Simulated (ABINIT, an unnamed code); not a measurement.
# InP (F-43m): G0W0 on several meshes in ABINIT, part 2 of 2

How does the mesh move the gap of InP (F-43m)?

ABINIT 10.8.3.22 (patched build); PBE and many-body steps on it, plane waves. Known limits of the many-body steps: not at the basis limit; exchange with frozen shells missing; mesh may overstate the screening; screening runs away on this mesh; no spin-orbit coupling; coarse k mesh.

So far. Step 4 (4×4×4): The gap on the mesh goes from 0.71 eV to 1.02 eV, a correction of +0.31 eV. Step 5 (Empty states on the mesh, 2×2×2 mesh, 46 bands): On this mesh the gap is 0.709 eV.

The database entry behind the starting cell differs from later determinations by our own check (0.1 to 0.3 % short, probably kX units), so it need not match the best structure at ambient conditions.

**7. 2×2×2**

This step: G0W0 on PBE, plane waves, norm-conserving pseudopotentials.

run.abi reads:

```
acell 3*1.0 Angstrom
rprim 
  -0.000000000000 2.930500000000 2.930500000000
  2.930500000000 -0.000000000000 2.930500000000
  2.930500000000 2.930500000000 -0.000000000000
ntypat 2
znucl 49 15
natom 2
typat 1 2
xred 
  0.000000000000 0.000000000000 0.000000000000
  0.250000000000 0.250000000000 0.250000000000
pp_dirpath "pseudos"
pseudos "In.upf, P.upf"
ecut 31
ngkpt 2 2 2
nshiftk 1
shiftk 0 0 0
kptopt 1
chksymbreak 0
istwfk *1
occopt 1
irdwfk 1
optdriver 4
nband 42
gwcalctyp 0
ecutsigx 31
symsigma 1
nkptgw 1
kptgw 
  0.0000000000 0.0000000000 0.0000000000
bdgw 
  7 13
ecuteps 4.2
irdscr 1
ppmodel 1
indata_prefix "in"
outdata_prefix "out"
tmpdata_prefix "tmp"
```

Command:

```
> abinit run.abi > log
```

Numbers of over 12 decimals in the logs are rounded to 6 here.

The program printed:

```text
.Version 10.8.3.22 of ABINIT. v10.8.2 released Aug 2026.

 Symmetries : space group F-4 3 m (#216); Bravais cF (face-center cubic)
[... echo of the input left out ...]
== DATASET  1 ==================================================================
-   mpi_nproc: 1, omp_nthreads: -1 (-1 if OMP is not activated)

--- !DatasetInfo
iteration_state: {dtset: 1, }
dimensions: {natom: 2, nkpt: 3, mband: 42, nsppol: 1, nspinor: 1, nspden: 1, mpw: 2788, }
cutoff_energies: {ecut:  31.0, pawecutdg:  -1.0, }
electrons: {nelect:   1.80000000E+01, charge:   0.00000000E+00, occopt:   1.00000000E+00, tsmear:   1.00000000E-02, }

 SIGMA: Calculation of the GW corrections

 Based on a program developped by R.W. Godby, V. Olevano, G. Onida, and L. Reining.
 Incorporated in ABINIT by V. Olevano, G.-M. Rignanese, and M. Torrent.
.Using double precision arithmetic ; gwpc =  8

[... cell and pseudopotentials left out ...]
--------------------------------------------------------------------------------

 ==== K-mesh for the wavefunctions ====
 Number of points in the irreducible wedge :     3
[... list of points left out ...]
 Together with 24 symmetry operations and time-reversal symmetry
 yields     8 points in the full Brillouin Zone.

 ==== Q-mesh for screening function ====
 Number of points in the irreducible wedge :     3
[... list of points left out ...]
 Together with 24 symmetry operations and time-reversal symmetry
 yields     8 points in the full Brillouin Zone.

 vcoul_init : cutoff-mode = AUXILIARY_FUNCTION
 q-points for optical limit:   1
     1)      0.000010    0.000020    0.000030
 setmesh: FFT mesh size selected  =    40x   40x   40
          total number of points  =        64000

 Number of electrons calculated from density =   18.0000; Expected =   18.0000
[...]
number of q-points in BZ                            8
 number of frequencies for dSigma/dE                 9
 frequency step for dSigma/dE [eV]                0.25
 number of omega for Sigma on real axis              0
 max omega for Sigma on real axis  [eV]           0.00
 zcut for avoiding poles [eV]                     0.10

 EPSILON^-1 parameters (SCR file):
 dimension of the eps^-1 matrix on file            137
 dimension of the eps^-1 matrix used               137
 number of plane-waves for wavefunctions          2741
 number of bands                                    42
 number of q-points in IBZ                           3
 number of frequencies                               2
 number of real frequencies                          1
 number of imag frequencies                          1

 matrix elements of self-energy operator (all in [eV])

 Perturbative Calculation

--- !SelfEnergy_ee
iteration_state: {dtset: 1, }
kpoint     : [   0.000,    0.000,    0.000, ]
spin       : 1
KS_gap     :    0.709
QP_gap     :    1.026
Delta_QP_KS:    0.317
data: !SigmaeeData |
     Band     E0 <VxcDFT>   SigX SigC(E0)      Z dSigC/dE  Sig(E)    E-E0       E
        7   4.474 -12.661 -14.597   2.360   0.789  -0.268 -12.327   0.334   4.807
        8   4.474 -12.661 -14.597   2.360   0.789  -0.268 -12.327   0.334   4.808
        9   4.474 -12.661 -14.597   2.360   0.789  -0.268 -12.327   0.334   4.808
       10   5.183 -11.203  -6.478  -3.913   0.801  -0.249 -10.553   0.650   5.833
       11   8.562 -10.135  -5.847  -3.767   0.811  -0.233  -9.713   0.423   8.985
       12   8.562 -10.135  -5.847  -3.767   0.811  -0.233  -9.713   0.423   8.985
       13   8.562 -10.135  -5.847  -3.767   0.811  -0.233  -9.713   0.423   8.985

== END DATASET(S) ==============================================================
================================================================================

 -outvars: echo values of variables after computation  --------
           etotal      0.0000000000E+00
            nband          42
             nkpt           3
          spgroup         216
 [... the other variables as echoed above ...]

 Calculation completed.
```

Numbers from this step:

```yaml
g0w0_gap_on_the_points_computed: 1.025 eV
starting_gap_on_the_mesh: 0.7094 eV
k_of_the_valence_top: 0, 0, 0
k_of_the_conduction_bottom: 0, 0, 0
z_at_the_valence_top: 0.789
z_at_the_conduction_bottom: 0.801
least_direct_g0w0_gap_on_the_computed_points: 1.025 eV
```

Against G0W0 in ABINIT (4×4×4 mesh, 42 bands, screening to 114.3 eV, Godby-Needs plasmon pole), the gap moves by +0.004 eV.

**8. The runs together**

```tsv
run	mesh	bands	screening cutoff (eV)	DFT gap (eV)	gap on the mesh (eV)	direct (eV)	ε∞ used
4×4×4	4×4×4	42	114.3	0.709	1.021	1.021	42.98
2×2×2	2×2×2	42	114.3	0.709	1.025	1.025	207.40
```

**9. Summary of results**

* 4×4×4: 1.021 eV
* 2×2×2: 1.025 eV
* known limits: not at the basis limit; exchange with frozen shells missing; mesh may overstate the screening; screening runs away on this mesh; no spin-orbit coupling; coarse k mesh

2×2×2: +0.004 eV against 4×4×4. Bands and cutoff are finite, so the gap is not at the basis limit. The miss can reach some tenths of an eV and take either sign; the mesh is an error of its own. In the G0W0 runs levels were corrected at 1 k point alone, so a gap called «on the mesh» is the least over those, and an edge elsewhere would be missed. The 4×4×4 mesh is coarse for this cell, which bears on the long-range parts of exchange and screening. The norm-conserving file of at least one element keeps a d shell over frozen s and p shells of the same row. Exchange with those shells is missing from the self-energy, an error of 0.3 to 0.9 eV in cases checked, whose sign depends on which edge lies on those atoms. For the PBE start: The RPA ε∞ on this mesh reaches over 25; with a narrow direct gap a coarse mesh can overstate it, and the correction is then too small. For the PBE start: On this mesh the RPA ε∞ passes 90, more than nearly any semiconductor shows; a coarse mesh does this where one point with a narrow direct gap carries much weight. The screening is then too strong, and the G0W0 gap should not be taken as the material's. The many-body steps are scalar-relativistic: spin-orbit coupling is not in them.

[Paths, hosts, dates, memory and timing lines, banners, echoed tables and standing remarks are left out of the program output.]

[Logs are printed without paths, hosts, clocks, repeated set-up lines and the standing remarks that a program may print on its own settings, such as how far it seeks lower states.]

[Runs of the session that timed out or met a known fault of the program may be left out.]

[Hosts, paths, dates, database ids (printed as entryN), source tags and the programs' standing remarks are cut or masked in the printed files.]

[G0W0 gaps are taken among the corrected bands and points alone; a level outside them can change the order at an edge.]

[Where the unnamed code stands beside ABINIT at settings called matched, ABINIT's density can come from a denser mesh and the files from another edition; pairs whose starting gaps differed by over 0.03 eV were left out, so agreement reads better than it is.]
